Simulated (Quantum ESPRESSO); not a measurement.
# The (001) face of hcp Sc (6-atom slab): surface electronic structure, part 4 of 6

How far below the vacuum do the levels of the (001) face of hcp Sc (6-atom slab) lie, and where along the normal do they sit?

Quantum ESPRESSO 7.5; DFT, PBEsol, plane waves, ultrasoft GBRV pseudopotentials, scalar-relativistic.

So far, work function, upper face (eV): step 5 (planar potential and vacuum level) 3.52.

## Step 6: Bands by layer

The bands are solved at chosen points on the fixed potential, and their plane-wave coefficients give each state's share by layer.

bands.in reads:

```
&control
  calculation = 'bands'
  prefix = 'pes'
  outdir = './tmp'
  pseudo_dir = './pp'
  verbosity = 'high'
/
&system
  ibrav = 0
  nat = 6
  ntyp = 1
  ecutwfc = 40.0
  ecutrho = 200.0
  occupations = 'smearing'
  nbnd = 43
  smearing = 'fd'
  degauss = 0.00367
/
&electrons
  conv_thr = 3.6e-08
  mixing_beta = 0.3
  electron_maxstep = 120
  mixing_mode = 'local-TF'
  diago_full_acc = .true.
/
ATOMIC_SPECIES
Sc 44.9559 sc_pbesol_v1.uspp.F.UPF
CELL_PARAMETERS angstrom
 3.309000120 0.000000000 0.000000000
 -1.654500060 2.865676830 0.000000000
 0.000000000 0.000000000 29.183250050
ATOMIC_POSITIONS crystal
Sc 0.333333330 0.666666670 0.715433980
Sc 0.666666670 0.333333330 0.631987000
Sc 0.333333330 0.666666670 0.545174030
Sc 0.666666670 0.333333330 0.454825970
Sc 0.333333330 0.666666670 0.368013000
Sc 0.666666670 0.333333330 0.284566020
K_POINTS crystal
48
 0.33333333 0.33333333 0.00000000 1
 0.31666667 0.31666667 0.00000000 1
 0.30000000 0.30000000 0.00000000 1
 0.28333333 0.28333333 0.00000000 1
 0.26666667 0.26666667 0.00000000 1
 0.25000000 0.25000000 0.00000000 1
 ! [... 40 more points ...]
 0.36666667 0.26666667 0.00000000 1
 0.35000000 0.30000000 0.00000000 1
```

Launch:

```bash
$ OMP_NUM_THREADS=1 mpirun -n 4 pw.x -nk 4 -in bands.in > bands.out
```

What it wrote:

```text
[banner, memory and clock lines left out]
Program PWSCF v.7.5 starts

          URL

     Atomic positions and unit cell read from directory:
     ./tmp/pes.save/

     Message from routine setup:
     using ibrav=0 with symmetry is DISCOURAGED, use correct ibrav instead

     G-vector sticks info

     bravais-lattice index     =            0
     lattice parameter (alat)  =       6.2531  a.u.
     unit-cell volume          =    1867.4727 (a.u.)^3
     number of atoms/cell      =            6
     number of atomic types    =            1
     number of electrons       =        66.00
     number of Kohn-Sham states=           43
     kinetic-energy cutoff     =      40.0000  Ry
     charge density cutoff     =     200.0000  Ry
     Exchange-correlation= SLA  PW   PSX  PSC
                           (   1   4  10   8   0   0   0)

     celldm(1)=   6.253104  celldm(2)=   0.000000  celldm(3)=   0.000000
     celldm(4)=   0.000000  celldm(5)=   0.000000  celldm(6)=   0.000000

     crystal axes: (cart. coord. in units of alat)
               a(1) = (   1.000000   0.000000   0.000000 )
               a(2) = (  -0.500000   0.866025   0.000000 )
               a(3) = (   0.000000   0.000000   8.819356 )

     reciprocal axes: (cart. coord. in units 2 pi/alat)
               b(1) = (  1.000000  0.577351 -0.000000 )
               b(2) = (  0.000000  1.154701  0.000000 )
               b(3) = (  0.000000 -0.000000  0.113387 )

     PseudoPot. # 1 for Sc read from file:
     ./pp/sc_pbesol_v1.uspp.F.UPF
     Pseudo is Ultrasoft + core correction, Zval = 11.0
     Generated by new atomic code, or converted to UPF format
     Using radial grid of  849 points,  6 beta functions with:
                l(1) =   0
                l(2) =   0
                l(3) =   1
                l(4) =   1
                l(5) =   2
                l(6) =   2
     Q(r) pseudized with  6 coefficients,  rinner =    1.200   1.200   1.200
                                                       1.200   1.200

     atomic species   valence    mass     pseudopotential
     Sc               11.00    44.95590     Sc( 1.00)

     12 Sym. Ops., with inversion, found

                                    s                        frac. trans.

      isym =  1     identity

 cryst.   s( 1) = (     1          0          0      )
                  (     0          1          0      )
                  (     0          0          1      )

 cart.    s( 1) = (  1.0000000 -0.0000000  0.0000000 )
                  (  0.0000000  1.0000000  0.0000000 )
                  (  0.0000000  0.0000000  1.0000000 )

      isym =  2     180 deg rotation - cart. axis [1,0,0]

 cryst.   s( 2) = (     1          0          0      )
                  (    -1         -1          0      )
                  (     0          0         -1      )

 cart.    s( 2) = (  1.0000000 -0.0000000  0.0000000 )
                  (  0.0000000 -1.0000000  0.0000000 )
                  (  0.0000000  0.0000000 -1.0000000 )

      isym =  3     120 deg rotation - cryst. axis [0,0,1]

 cryst.   s( 3) = (     0          1          0      )
                  (    -1         -1          0      )
                  (     0          0          1      )

 cart.    s( 3) = ( -0.5000000 -0.8660258  0.0000000 )
                  (  0.8660250 -0.5000000  0.0000000 )
                  (  0.0000000  0.0000000  1.0000000 )

      isym =  4     120 deg rotation - cryst. axis [0,0,-1]

 cryst.   s( 4) = (    -1         -1          0      )
                  (     1          0          0      )
                  (     0          0          1      )

 cart.    s( 4) = ( -0.5000000  0.8660258  0.0000000 )
                  ( -0.8660250 -0.5000000  0.0000000 )
                  (  0.0000000  0.0000000  1.0000000 )

      isym =  5     180 deg rotation - cryst. axis [0,1,0]

 cryst.   s( 5) = (    -1         -1          0      )
[...]
cart.    s( 5) = ( -0.5000000 -0.8660258  0.0000000 )
[...]
isym =  6     180 deg rotation - cryst. axis [1,1,0]

 cryst.   s( 6) = (     0          1          0      )
[...]
cart.    s( 6) = ( -0.5000000  0.8660258  0.0000000 )
[...]
isym =  7     inversion

 cryst.   s( 7) = (    -1          0          0      )
[...]
cart.    s( 7) = ( -1.0000000  0.0000000  0.0000000 )
[...]
isym =  8     inv. 180 deg rotation - cart. axis [1,0,0]

 cryst.   s( 8) = (    -1          0          0      )
[...]
cart.    s( 8) = ( -1.0000000  0.0000000  0.0000000 )
[...]
isym =  9     inv. 120 deg rotation - cryst. axis [0,0,1]

 cryst.   s( 9) = (     0         -1          0      )
[...]
cart.    s( 9) = (  0.5000000  0.8660258  0.0000000 )
[...]
isym = 10     inv. 120 deg rotation - cryst. axis [0,0,-1]

 cryst.   s(10) = (     1          1          0      )
[...]
cart.    s(10) = (  0.5000000 -0.8660258  0.0000000 )
[...]
isym = 11     inv. 180 deg rotation - cryst. axis [0,1,0]

 cryst.   s(11) = (     1          1          0      )
                  (     0         -1          0      )
                  (     0          0          1      )

 cart.    s(11) = (  0.5000000  0.8660258  0.0000000 )
                  (  0.8660250 -0.5000000  0.0000000 )
                  (  0.0000000  0.0000000  1.0000000 )

      isym = 12     inv. 180 deg rotation - cryst. axis [1,1,0]

 cryst.   s(12) = (     0         -1          0      )
                  (    -1          0          0      )
                  (     0          0          1      )

 cart.    s(12) = (  0.5000000 -0.8660258  0.0000000 )
                  ( -0.8660250 -0.5000000  0.0000000 )
                  (  0.0000000  0.0000000  1.0000000 )

   Cartesian axes

     site n.     atom                  positions (alat units)
         1        Sc     tau(   1) = (  -0.0000000   0.5773500   6.3096670  )
         2        Sc     tau(   2) = (   0.5000000   0.2886750   5.5737183  )
         3        Sc     tau(   3) = (  -0.0000000   0.5773500   4.8080839  )
         4        Sc     tau(   4) = (   0.5000000   0.2886750   4.0112721  )
         5        Sc     tau(   5) = (  -0.0000000   0.5773500   3.2456377  )
         6        Sc     tau(   6) = (   0.5000000   0.2886750   2.5096890  )

   Crystallographic axes

     site n.     atom                  positions (cryst. coord.)
         1        Sc     tau(   1) = (  0.3333333  0.6666667  0.7154340  )
         2        Sc     tau(   2) = (  0.6666667  0.3333333  0.6319870  )
[...]
k(    8) = (   0.2166667   0.3752779   0.0000000), wk =   0.0416667
        k(    9) = (   0.2000000   0.3464103   0.0000000), wk =   0.0416667
        k(   10) = (   0.1833333   0.3175428   0.0000000), wk =   0.0416667
        k(   11) = (   0.1666667   0.2886753   0.0000000), wk =   0.0416667
        k(   12) = (   0.1500000   0.2598077   0.0000000), wk =   0.0416667
        k(   13) = (   0.1333333   0.2309402   0.0000000), wk =   0.0416667
        k(   14) = (   0.1166667   0.2020727   0.0000000), wk =   0.0416667
        k(   15) = (   0.1000000   0.1732052   0.0000000), wk =   0.0416667
        k(   16) = (   0.0833333   0.1443376   0.0000000), wk =   0.0416667
[...]
cryst. coord.
[...]
k(   41) = (   0.4666667   0.0666667   0.0000000), wk =   0.0416667
        k(   42) = (   0.4500000   0.1000000   0.0000000), wk =   0.0416667
        k(   43) = (   0.4333333   0.1333333   0.0000000), wk =   0.0416667
        k(   44) = (   0.4166667   0.1666667   0.0000000), wk =   0.0416667
        k(   45) = (   0.4000000   0.2000000   0.0000000), wk =   0.0416667
        k(   46) = (   0.3833333   0.2333333   0.0000000), wk =   0.0416667
        k(   47) = (   0.3666667   0.2666667   0.0000000), wk =   0.0416667
        k(   48) = (   0.3500000   0.3000000   0.0000000), wk =   0.0416667

     Dense  grid:    89139 G-vectors     FFT dimensions: (  30,  30, 250)

     Smooth grid:    63991 G-vectors     FFT dimensions: (  25,  25, 225)

     Dynamical RAM for                 wfc:       5.23 MB

     Dynamical RAM for     wfc (w. buffer):       5.23 MB

     Dynamical RAM for           str. fact:       1.36 MB

     Dynamical RAM for           local pot:       0.00 MB

     Dynamical RAM for          nlocal pot:      13.15 MB

     Dynamical RAM for                qrad:       1.14 MB

     Dynamical RAM for          rho,v,vnew:       9.23 MB

     Dynamical RAM for           G-vectors:       5.59 MB

     Dynamical RAM for          h,s,v(r/c):       0.34 MB

     Dynamical RAM for          <psi|beta>:       0.07 MB

     Dynamical RAM for                 psi:      10.47 MB

     Dynamical RAM for                hpsi:      10.47 MB

     Dynamical RAM for                spsi:      10.47 MB

     Dynamical RAM for      wfcinit/wfcrot:      10.51 MB

     Dynamical RAM for           addusdens:      66.31 MB

     Check: negative core charge=   -0.000003

     The potential is recalculated from file :
     ./tmp/pes.save/charge-density

     negative rho (up, down):  1.051E-03 0.000E+00
     Starting wfcs are   78 randomized atomic wfcs

     Band Structure Calculation
     Davidson diagonalization with overlap

     Computing kpt #:     1  of    12 on this pool

     Computing kpt #:     2  of    12 on this pool

     Computing kpt #:     3  of    12 on this pool

     Computing kpt #:     4  of    12 on this pool

     Computing kpt #:     5  of    12 on this pool

     Computing kpt #:     6  of    12 on this pool

     Computing kpt #:     7  of    12 on this pool

     Computing kpt #:     8  of    12 on this pool

     Computing kpt #:     9  of    12 on this pool

     Computing kpt #:    10  of    12 on this pool

     Computing kpt #:    11  of    12 on this pool

     Computing kpt #:    12  of    12 on this pool

     ethr =  5.45E-11,  avg # of iterations = 64.9

     End of band structure calculation

          k = 0.3333 0.5774 0.0000 (  7914 PWs)   bands (ev):

   -46.1247 -46.1247 -45.7819 -45.7819 -45.5496 -45.5496 -24.9211 -24.9211
   -24.9205 -24.9205 -24.9093 -24.9093 -24.6343 -24.6343 -24.6187 -24.5572
   -24.5095 -24.5095 -24.3307 -24.3288 -24.3014 -24.3014 -24.2817 -24.2817
     2.6708   2.6708   2.6865   2.7013   2.8281   2.9056   2.9056   2.9118
     2.9432   3.3361   3.3361   3.7143   3.7143   3.8764   3.8775   4.0956
     4.0956   4.3040   4.3040

          k = 0.3167 0.5485 0.0000 (  7936 PWs)   bands (ev):

   -46.1248 -46.1248 -45.7830 -45.7811 -45.5498 -45.5498 -24.9297 -24.9297
   -24.9207 -24.9207 -24.8993 -24.8993 -24.6401 -24.6371 -24.6109 -24.5539
   -24.5146 -24.5048 -24.3329 -24.3307 -24.2994 -24.2965 -24.2829 -24.2802
     2.5486   2.6270   2.6907   2.7486   2.8093   2.8220   2.8591   2.9603
     3.0279   3.2930   3.4083   3.6681   3.7738   3.8464   3.8660   4.1068
     4.1416   4.2955   4.3397

          k = 0.3000 0.5196 0.0000 (  7918 PWs)   bands (ev):

   -46.1253 -46.1253 -45.7845 -45.7806 -45.5502 -45.5502 -24.9395 -24.9395
   -24.9214 -24.9213 -24.8848 -24.8848 -24.6479 -24.6421 -24.5991 -24.5457
   -24.5195 -24.5004 -24.3372 -24.3333 -24.2925 -24.2881 -24.2835 -24.2782
     2.3635   2.4749   2.6242   2.7192   2.7718   2.8429   2.8430   2.9937
     3.1114   3.2697   3.4769   3.6191   3.7650   3.8599   3.8612   4.1672
     4.2155   4.3126   4.4002

          k = 0.2833 0.4907 0.0000 (  7942 PWs)   bands (ev):

   -46.1262 -46.1262 -45.7865 -45.7804 -45.5510 -45.5510 -24.9463 -24.9462
[...]
4.2834   4.3655   4.4794

          k = 0.2667 0.4619 0.0000 (  7952 PWs)   bands (ev):

[...]
4.3412   4.4595   4.5713

          k = 0.2500 0.4330 0.0000 (  7956 PWs)   bands (ev):

[...]
4.4460   4.5681   4.6703

          k = 0.2333 0.4041 0.0000 (  7970 PWs)   bands (ev):

[...]
4.5556   4.6799   4.7718

          k = 0.2167 0.3753 0.0000 (  7984 PWs)   bands (ev):

[...]
4.6588   4.7902   4.8717

          k = 0.2000 0.3464 0.0000 (  8004 PWs)   bands (ev):

[...]
4.7456   4.8925   4.9669

          k = 0.1833 0.3175 0.0000 (  7982 PWs)   bands (ev):

[...]
4.8124   4.9522   5.0110

          k = 0.1667 0.2887 0.0000 (  7980 PWs)   bands (ev):

[...]
4.8620   4.9619   5.0757

          k = 0.1500 0.2598 0.0000 (  7968 PWs)   bands (ev):

[...]
4.8994   4.9860   5.1144

          k = 0.1333 0.2309 0.0000 (  7999 PWs)   bands (ev):

[...]
4.9289   5.0258   5.1112

          k = 0.1167 0.2021 0.0000 (  7993 PWs)   bands (ev):

[...]
4.9533   5.0565   5.0981

          k = 0.1000 0.1732 0.0000 (  8013 PWs)   bands (ev):

[...]
4.9705   5.0112   5.0786

          k = 0.0833 0.1443 0.0000 (  8007 PWs)   bands (ev):

[...]
4.9507   4.9736   5.0335

[...]
k = 0.4667 0.3464 0.0000 (  7968 PWs)   bands (ev):

[...]
4.6884   4.8753   4.9104

          k = 0.4500 0.3753 0.0000 (  7976 PWs)   bands (ev):

[...]
4.6183   4.8104   4.8206

          k = 0.4333 0.4041 0.0000 (  7974 PWs)   bands (ev):

[...]
4.5305   4.7172   4.7227

          k = 0.4167 0.4330 0.0000 (  7972 PWs)   bands (ev):

[...]
4.4502   4.6031   4.6301

          k = 0.4000 0.4619 0.0000 (  7964 PWs)   bands (ev):

[...]
4.3769   4.4873   4.5426

          k = 0.3833 0.4907 0.0000 (  7964 PWs)   bands (ev):

[...]
4.3077   4.3848   4.4632

          k = 0.3667 0.5196 0.0000 (  7932 PWs)   bands (ev):

[...]
-24.5173 -24.5015 -24.3383 -24.3374 -24.2900 -24.2879 -24.2825 -24.2786
     2.4537   2.5525   2.6482   2.6510   2.6960   2.7254   2.8809   3.0138
     3.0690   3.3131   3.4475   3.7163   3.8069   3.8317   3.8568   4.1375
     4.2283   4.3206   4.3938

          k = 0.3500 0.5485 0.0000 (  7908 PWs)   bands (ev):

   -46.1248 -46.1248 -45.7830 -45.7812 -45.5498 -45.5498 -24.9305 -24.9304
   -24.9208 -24.9208 -24.8985 -24.8985 -24.6422 -24.6359 -24.6104 -24.5539
   -24.5142 -24.5050 -24.3329 -24.3316 -24.2987 -24.2964 -24.2828 -24.2803
     2.5741   2.6463   2.6934   2.7053   2.7941   2.8206   2.8603   2.9859
     3.0046   3.3051   3.3996   3.6867   3.7610   3.8581   3.8659   4.0953
     4.1476   4.2968   4.3385

     XML data file, pseudopotentials, collected wavefunctions

                                        0.00s GPU  (     612 calls)
```

Run time: 59 s. Hardware: 4 MPI ranks of Intel Xeon Platinum 8375C at 2.90GHz (Ice Lake), shared host.

A(k,E), total over k along the path and E. Zero: Fermi level.

Values in eV⁻¹, 12 rows by 16 columns, each cell a mean:
```
7.0 5.7 3.9 3.9 5.3 4.7 3.9 4.2 5.2 4.6 3.1 2.9 3.1 4.4 6.6 7.1
6.7 7.2 7.4 6.3 4.2 3.0 2.6 2.7 3.6 4.9 6.1 5.3 4.5 4.7 5.5 6.5
8.4 5.8 3.6 2.3 1.0 0.5 0.4 0.4 0.6 1.6 2.9 3.9 3.7 4.3 6.8 8.5
1.0 2.8 2.1 1.6 1.7 1.2 0.9 1.0 1.5 1.7 2.0 3.4 5.6 5.1 2.6 0.9
0.2 0.6 2.2 1.6 1.3 1.4 1.6 1.5 1.3 1.4 2.0 2.3 0.9 0.6 0.3 0.2
0.1 0.2 0.8 2.0 1.4 1.3 1.2 1.3 1.3 1.6 1.9 0.4 0.2 0.2 0.1 0.1
0.1 0.1 0.1 1.1 1.8 1.4 1.3 1.3 1.6 1.8 0.4 0.1 0.1 0.1 0.1 0.1
0.0 0.1 0.1 0.2 1.2 1.9 1.7 1.7 1.7 0.5 0.1 0.1 0.1 0.1 0.1 0.0
0.0 0.0 0.0 0.1 0.2 0.7 1.2 1.0 0.3 0.1 0.1 0.0 0.0 0.0 0.0 0.0
0.0 0.0 0.0 0.0 0.1 0.1 0.1 0.1 0.1 0.0 0.0 0.0 0.0 0.0 0.0 0.0
0.0 0.0 0.0 0.0 0.0 0.0 0.1 0.1 0.0 0.0 0.0 0.0 0.0 0.0 0.0 0.0
0.0 0.0 0.0 0.0 0.0 0.0 0.0 0.0 0.0 0.0 0.0 0.0 0.0 0.0 0.0 0.0
```
Columns: k along the path (Å⁻¹) from 0 to 3.00; rows upwards: E (eV) from -7.7 to 1.08.

A(k,E), top over k along the path and E. Zero: Fermi level.

Values in eV⁻¹, 12 rows by 16 columns, each cell a mean:
```
1.84 1.09 0.57 0.71 1.10 0.91 0.66 0.76 1.08 0.95 0.63 0.77 0.97 1.13 1.53 1.89
1.21 1.62 1.61 1.37 1.06 1.01 1.01 1.01 1.02 1.13 1.26 0.95 0.67 0.75 0.99 1.14
1.09 0.84 0.67 0.41 0.17 0.12 0.13 0.12 0.13 0.25 0.51 0.66 0.60 0.69 1.02 1.12
0.14 0.39 0.40 0.32 0.26 0.14 0.10 0.12 0.20 0.30 0.40 0.64 0.92 0.80 0.35 0.13
0.04 0.07 0.33 0.34 0.27 0.24 0.24 0.24 0.25 0.31 0.39 0.30 0.11 0.08 0.05 0.04
0.02 0.02 0.09 0.33 0.32 0.29 0.26 0.28 0.31 0.35 0.25 0.05 0.03 0.03 0.02 0.02
0.01 0.01 0.02 0.12 0.33 0.34 0.31 0.32 0.36 0.25 0.05 0.02 0.02 0.01 0.01 0.01
0.01 0.01 0.01 0.02 0.13 0.29 0.33 0.31 0.22 0.05 0.01 0.01 0.01 0.01 0.01 0.01
0.01 0.01 0.01 0.01 0.02 0.07 0.12 0.10 0.03 0.01 0.01 0.01 0.01 0.01 0.01 0.01
0.00 0.00 0.01 0.01 0.01 0.01 0.02 0.02 0.01 0.01 0.01 0.01 0.01 0.01 0.00 0.00
0.00 0.00 0.00 0.00 0.01 0.01 0.01 0.01 0.01 0.01 0.00 0.00 0.00 0.00 0.00 0.00
0.00 0.00 0.00 0.00 0.00 0.01 0.01 0.01 0.01 0.00 0.00 0.00 0.00 0.00 0.00 0.00
```
Columns: k along the path (Å⁻¹) from 0 to 3.00; rows upwards: E (eV) from -7.7 to 1.08.

A(k,E), middle over k along the path and E. Zero: Fermi level.

Values in eV⁻¹, 12 rows by 16 columns, each cell a mean:
```
0.88 0.92 0.72 0.67 0.84 0.77 0.75 0.75 0.82 0.76 0.52 0.37 0.30 0.57 0.94 0.88
1.11 1.01 1.02 0.85 0.50 0.24 0.13 0.17 0.38 0.64 0.88 0.84 0.78 0.79 0.88 1.10
1.52 1.00 0.61 0.39 0.16 0.06 0.04 0.05 0.09 0.26 0.48 0.66 0.69 0.81 1.21 1.55
0.16 0.50 0.32 0.24 0.32 0.25 0.18 0.21 0.30 0.30 0.28 0.51 0.87 0.83 0.47 0.15
0.04 0.12 0.38 0.24 0.16 0.23 0.28 0.25 0.19 0.16 0.33 0.42 0.17 0.10 0.06 0.04
0.02 0.03 0.17 0.31 0.23 0.13 0.13 0.13 0.16 0.29 0.32 0.08 0.03 0.03 0.02 0.02
0.01 0.01 0.03 0.22 0.27 0.28 0.23 0.26 0.27 0.30 0.10 0.02 0.02 0.02 0.01 0.01
0.01 0.01 0.01 0.03 0.24 0.25 0.19 0.21 0.30 0.11 0.02 0.01 0.01 0.01 0.01 0.01
0.01 0.01 0.01 0.01 0.03 0.16 0.28 0.24 0.06 0.02 0.01 0.01 0.01 0.01 0.01 0.01
0.00 0.00 0.01 0.01 0.01 0.02 0.03 0.02 0.01 0.01 0.01 0.01 0.00 0.00 0.00 0.00
0.00 0.00 0.00 0.00 0.01 0.01 0.01 0.01 0.01 0.01 0.00 0.00 0.00 0.00 0.00 0.00
0.00 0.00 0.00 0.00 0.00 0.00 0.01 0.01 0.00 0.00 0.00 0.00 0.00 0.00 0.00 0.00
```
Columns: k along the path (Å⁻¹) from 0 to 3.00; rows upwards: E (eV) from -7.7 to 1.08.

(Continued in part 5 of 6.)

[Logs are printed without paths, hosts, clocks, repeated set-up lines and the standing remarks that a program may print on its own settings, such as how far it seeks lower states.]

[Hosts, paths, dates, database ids (printed as entryN), source tags and the programs' standing remarks are cut or masked in the printed files.]

[Maps of the electrostatic potential energy from the unnamed code leave out the sawtooth potential of an applied field or a dipole correction, so their vacuum need not be flat; work functions include it.]
